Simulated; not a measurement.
# Cl_N in GaN (F-43m), charge −1, part 2 of 2

How does the lattice of GaN (F-43m) respond to Cl_N at charge −1, and which states lie at the filling edge? The model is a cell of 54 host atoms with 1 N taken out and 1 Cl put in.

Plane-wave PAW DFT, r2SCAN; relaxation and single points of a defect supercell at fixed charge in a uniform background.

So far: The starting structure; Relaxation, r2SCAN.

## (3) Single point

Level of this step: plane-wave PAW DFT, r2SCAN; single point of a charged defect supercell on the structure relaxed with r2SCAN; PAW set soft_1.

This run also reports how far each state near the gap is spread, and the spin density at the nuclei.

qm1_M1.point/input.yaml reads:

```yaml
crystal:
  checkpoint: "../qm1_M1.relax.run"
  host: checkpoint
total_charge: -1
basis:
  ecutwfc: 500
  xc_grid: 2
hamiltonian:
  xc: r2scan
  pseudopotentials: { kind: paw, paw: { folder: soft_1 } }
kpoints:
  mp_grid: { grid: [2, 2, 2], shift: [0.5, 0.5, 0.5] }
magnetization:
  spin_polarized: true
  initial_magnetization: 1
  spin_locking: { lock_magnetization: hard }
scf:
  occupations: { method: fixed }
  max_iter: 100
output:
  forces: true
  eigenvalues: true
  charged_corrections:
    epsilon: 6.0
    static_epsilon: 10.56
    defect_position: [0.416667, 0.416667, 0.416667]
  eigenstates: { localisation: true }
  populations: true
  efg: {}
checkpoint:
  read: "../qm1_M1.relax.run"
  write: "../qm1_M1.point.run"
  compress: false
  write_wavefunctions: false
  write_every: 100000
```

Run with:

```bash
> dft run input.yaml --threads 4 --pin off --max-ram 15073MiB --backend cpu --events-out ev --progress --plain --runs-dir out
```

Numbers of over 12 decimals in the logs are rounded to 6 here.

What it wrote:

```text
[...]
crystal.checkpoint: the structure is that of <dir>, a `relax` run, at its step 13: its result, under r2scan at a charge of -1 e; 54 atoms read, 0 with a starting moment; crystal.structure_sha256 for this input is
[...]
Crystal: 54 atoms, lattice volume = 614.353 Å³
Basis set: ecut = 500 eV, 15593 PW (Γ), exchange–correlation on 144×144×144 points (8 copies of the dense FFT grid, shifted against one another)
Bands: 299, of which v1, the nominal top of the filled ones, is band 245 counted from 1 (244 counted from 0)
Symmetry: 1 space group operations
[...]
k-points: 4 of 8 (time reversal used)
[...]
Stability of the state it starts from, as read at its close in the collinear treatment: not read, because the mixer in use, unlike msr1, does not test its closes by its own steps (another_mixer); its run was given moments
Starting moments: Σ|m| = 1 μB on 54 of 54 sites; this step starts from the density that it was given
[...]
SCF iter   1: F=—  HF=-113442.265878 eV  |F-HF|=—  |Δ(HF+E_count)|=         —  Δρ=1.12e-6 (↑1.10e-6 ↓1.12e-6)  dr2=2.06e-8  dr2_τ=9.60e-11  dr2_m=7.64e-12  M=1.000 μB ∫|m|=1.122 μB  β_m=1.20  ethr=1.33e-11  ⟨swp⟩=3.0  Hψ=5885  notcnv=0
[...]
SCF iter   2: F=-113442.265878 eV  HF=-113442.265878 eV  |F-HF|=1.57e-8  |Δ(HF+E_count)|=   1.58e-8  Δρ=8.90e-7 (↑8.86e-7 ↓8.90e-7)  dr2=1.35e-8  dr2_τ=5.88e-11  dr2_m=1.03e-12  M=1.000 μB ∫|m|=1.122 μB  ethr=4.21e-12  ⟨swp⟩=2.0  Hψ=4380  notcnv=0
SCF 1 converged in 2 iterations: F = -113442.265878 eV  dr2 = 1.35e-8
[...]
this state was not tested for a lower state beside it, because the mixer in use, unlike msr1, does not test its closes by its own steps (another_mixer; see scf.mixing.algorithm and scf.lower_state_search)
SCF converged after 2 iterations
Magnetization: 1.0000 μB (245.0000 up, 244.0000 down)
Absolute magnetization: 1.1277 μB (∫|ρ↑−ρ↓|, with the PAW one-centre terms)
[...]
Per-site moments (μB) at R_I (Å): [(0.000305678, 0.788542), (0.00565781, 0.786024), (0.00277046, 0.802696), [... 51 left out ...]
Free energy (F): -113442.265878 eV
[...]
Internal energy: -113442.265878 eV  (E = F + TS)
E sigma→0 (E₀):  -113442.265878 eV
Fermi energy:    12.831641 (↑ 12.831641, ↓ 12.610723) eV
[...]
--- Forces (eV/Å), atoms counted from 1 ---
  atom   1  Ga    -0.00415930    -0.00064975    -0.00438373
  atom   2  N      0.00301917     0.00448802    -0.00166152
  [... 9 atoms left out ...]
  atom  12  N      0.00355543    -0.00091217    -0.00066809
  [... 3 atoms left out ...]
  atom  16  N      0.00239601    -0.00230925     0.00499350
  [... 10 atoms left out ...]
  atom  27  Ga    -0.00223441     0.00016290    -0.00595422
  atom  28  Cl     0.00336507     0.00604105    -0.00100676
  atom  29  Ga    -0.00540730    -0.00795486     0.00519173
  [... 2 atoms left out ...]
  atom  32  N      0.00493369    -0.00367414     0.00249602
  atom  33  Ga    -0.00102777    -0.00388274    -0.00470035
  [... 10 atoms left out ...]
  atom  44  N      0.00063496     0.00451193     0.00263119
  atom  45  Ga     0.00515229    -0.00240623    -0.00647671
  atom  46  N     -0.00854192     0.00218121     0.00323435
  [... 8 atoms left out ...]
  max |Σ_I F_I| component: 4.78e-3 eV/Å
--- PAW observables at the nuclei: V_zz in 10²¹ V/m², potentials from the cell's mean, atoms counted from 1 ---
  [... 22 lines on atoms farther from the defect left out ...]
  atom  12  N  V_zz =    +1.162787   η = 0.5444   by run symmetry: allowed
            electrostatic potential = -517.996942 V   contact ρ = 1412.496932 e/Å³   contact ρ_s (e/Å³): all electrons +0.055394, valence +0.058443
  [... 6 lines on atoms farther from the defect left out ...]
  atom  16  N  V_zz =    -1.316865   η = 0.2235   by run symmetry: allowed
[...]
atom  27  Ga V_zz =   +11.842931   η = 0.1680   by run symmetry: allowed
[...]
atom  28  Cl V_zz =    -4.824349   η = 0.5945   by run symmetry: allowed
[...]
atom  29  Ga V_zz =   +19.018924   η = 0.0843   by run symmetry: allowed
[...]
atom  32  N  V_zz =    -1.319400   η = 0.2226   by run symmetry: allowed
[...]
atom  33  Ga V_zz =    -1.058050   η = 0.7872   by run symmetry: allowed
[...]
atom  44  N  V_zz =    +1.164227   η = 0.5456   by run symmetry: allowed
[...]
atom  45  Ga V_zz =   +18.988240   η = 0.0832   by run symmetry: allowed
[...]
atom  46  N  V_zz =    +1.204865   η = 0.8880   by run symmetry: allowed
[...]
--- Charged-cell corrections in eV (Makov–Payne, q = -1.000 e, ε = 6.000 of the electrons, 10.560 with the ions) ---
[...]
E_corr1          = +0.407697  (monopole, q²α_M/2εL)
  F Makov-Payne    = n/a  (the rows are of the electrons' constant alone; dft place-levels tells what screens the charge)
[...]
--- Band table (eV; the first three rows and the last of 8) ---
[...]
[... further k-points left out ...]
--- Löwdin populations: 54 sites ---
  site symbol       q [e]    m [muB]
     0     Ga     12.1858     0.0023
     1      N      5.8279     0.0078
  [... 9 atoms left out ...]
    11      N      5.8224     0.0046
  [... 3 atoms left out ...]
    15      N      5.8366     0.0177
  [... 10 atoms left out ...]
    26     Ga     12.3466     0.2137
    27     Cl      6.9835     0.0005
    28     Ga     12.2132     0.0018
  [... 2 atoms left out ...]
    31      N      5.8367     0.0178
    32     Ga     12.4710     0.0366
  [... 10 atoms left out ...]
    43      N      5.8224     0.0045
    44     Ga     12.2134     0.0018
    45      N      5.8185     0.0000
  [... 8 atoms left out ...]
  spilling = 0.001940 (of n_electrons = 489.000000)
```

Wall time 2.3 min (4 threads of Intel Xeon Platinum 8259CL at 2.50GHz (Skylake/Cascade Lake), shared host); peak memory 4.8 GiB.

From eigenstates.tsv, first k-point; energies on the run's zero. The participation number counts the atoms that a state is spread over, of 54; bands count from 0.

```
spin  band  energy (eV)  occupation  participation  largest share on  share
down   238        8.965        1.00           25.4               N16   0.09
down   239        9.113        1.00           28.1               N16   0.08
down   240        9.131        1.00           22.6               N34   0.14
down   241        9.511        1.00           33.4               N34   0.04
down   242        9.530        1.00           32.6               N22   0.05
down   243       12.149        1.00           29.9              Ga33   0.11
down   244       12.904        0.00           30.9              Ga33   0.12
down   245       13.749        0.00           24.1              Ga27   0.15
down   246       14.122        0.00           46.4              Ga45   0.04
down   247       14.196        0.00           38.9              Ga29   0.06
down   248       14.402        0.00           40.9              Cl28   0.05
  up   239        9.089        1.00           28.2               N16   0.08
  up   240        9.108        1.00           22.4               N34   0.14
  up   241        9.484        1.00           33.8               N34   0.04
  up   242        9.504        1.00           32.4               N36   0.04
  up   243       11.953        1.00           32.4              Ga33   0.09
  up   244       12.526        1.00           21.3              Ga27   0.11
  up   245       13.153        0.00           40.9              Ga27   0.08
  up   246       14.078        0.00           44.2              Ga45   0.05
  up   247       14.182        0.00           39.0              Ga29   0.06
  up   248       14.351        0.00           41.0              Cl28   0.05
  up   249       14.543        0.00           46.4              Ga13   0.03
```

Under r2SCAN at the first k-point of a 2×2×2 shifted mesh, the highest filled state is spin up, spread over 21 of 54 atoms, and the lowest empty one, 0.38 eV above it, is spin down, spread over 31 of 54 atoms.

Valence electrons by atom (Löwdin), nearest atoms first, with the excess over far atoms of the same element, which can also hold differences between inequivalent host sites (the log counts sites from 0):

```
atom  distance from the centre (Å)  electrons  excess
Cl28                          0.08      6.984       -
Ga45                          2.27     12.213   0.010
Ga29                          2.28     12.213   0.010
Ga27                          2.55     12.347   0.143
Ga33                          2.67     12.471   0.268
 N44                          3.19      5.822   0.001
 N12                          3.19      5.822   0.001
 N32                          3.20      5.837   0.015
```

The largest moments in the atoms' spheres: N10 0.06, N26 0.06, N22 0.05, Ga27 0.04, N20 0.04, N4 0.04 μB.

Isotropic hyperfine couplings from the contact spin densities (Fermi contact term with core polarisation, no dipolar part), the largest:

```
atom  isotope  distance from the centre (Å)  contact spin density (e/Å³)  A (MHz)
Ga27     69Ga                          2.55                         5.12    816.3
Ga33     69Ga                          2.67                        0.567     90.3
Ga43     69Ga                          3.74                        0.445     70.9
Ga11     69Ga                          3.74                        0.445     70.9
Ga23     69Ga                          3.75                        0.340     54.2
Ga39     69Ga                          3.75                        0.340     54.1
 N22      14N                          3.25                         1.07     51.4
 N10      14N                          3.21                        0.889     42.6
 N26      14N                          3.21                        0.889     42.5
  N8      14N                          5.49                        0.824     39.5
```

From the caveats of place-levels on the r2SCAN run of this state at a 2×2×2 shifted mesh, each cut to its opening words:

- charge −1 (1 μB): it parts from the run at its places by a charge that spreads by about 1.8 Å along one vector (1.3 Å or more is wide), by its potential at epsilon 6, taken for [...]
- charge −1 (1 μB): a band-filling correction moves a carrier to the host's band edge, which changes its energy by -1.383 eV
- charge −1 (1 μB): its alignment with the host at atomic sites is doubtful: the mean over the far sites moves by +0.0623 eV from their farther parts to their nearer, more than [...]
- charge −1 (1 μB): flagged: stability check not made

## (4) Results

```json
{
  "charge": "−1",
  "total moment": "1.00 μB, locked in the input",
  "energy gained in the first finished relaxation of this state as set up": "7.84 eV, from the randomly displaced start",
  "largest displacement from the ideal sites": "0.72 Å",
  "neighbours of Cl28": "Ga 2.32, Ga 2.33, Ga 2.50, Ga 2.62, N 3.15, N 3.15, N 3.15, N 3.15, N 3.19, N 3.19 Å",
  "move of Cl28 off its site": "0.08 Å",
  "highest filled state at the first k-point": "spin up, spread over 21 of 54 atoms",
  "lowest empty state at the first k-point": "0.38 eV above it, spin down, spread over 31 of 54 atoms"
}
```

What this shows: At charge −1 the cell relaxes by 7.84 eV from its start (a figure that depends in part on that start) in its first finished relaxation; after the last one (r2SCAN) atoms stand up to 0.72 Å from the ideal sites; at the first k-point the highest filled state is spread over 21 of 54 atoms and the lowest empty one lies 0.38 eV above it. place-levels (r2SCAN) holds charge −1 at 1 μB, and puts (0/−1) at 2.70 eV (with band filling) (no change of the lowest state) above the valence top, with a gap of 2.17 eV. The energy fell by 7.837 eV from the randomly displaced start; against the sites as typed, Ga33 ends farthest off, by 0.72 Å, once the mean shift is taken out. Against a neutral run at the same places, place-levels reads the difference in charge as wide (1.78 Å where it is widest against the cell, wide from 1.35 Å); the carrier so read can be that of either run. Under r2SCAN at a 2×2×2 shifted mesh, the place-levels run that reads this state adds a band-filling term of -1.38 eV, which it does where it finds carriers beyond a band edge of the host. Under r2SCAN the spin or a carrier reads as spread out; as far as it is, those hyperfine couplings shrink as the cell grows and aren't those of a centre alone. Keep in mind: r2SCAN makes the gap too small and tends to spread out bound carriers.

[Logs are printed without paths, hosts, clocks, repeated set-up lines and the standing remarks that a program may print on its own settings, such as how far it seeks lower states.]

[Hosts, paths, dates, database ids (printed as entryN), source tags and the programs' standing remarks are cut or masked in the printed files.]

[A defect's name tells the site on which it was built; relaxed atoms can leave that site.]

[For some hosts the program warned that the k-mesh of the response run may be too coarse for force constants and the static dielectric constant; such warnings are not shown here.]
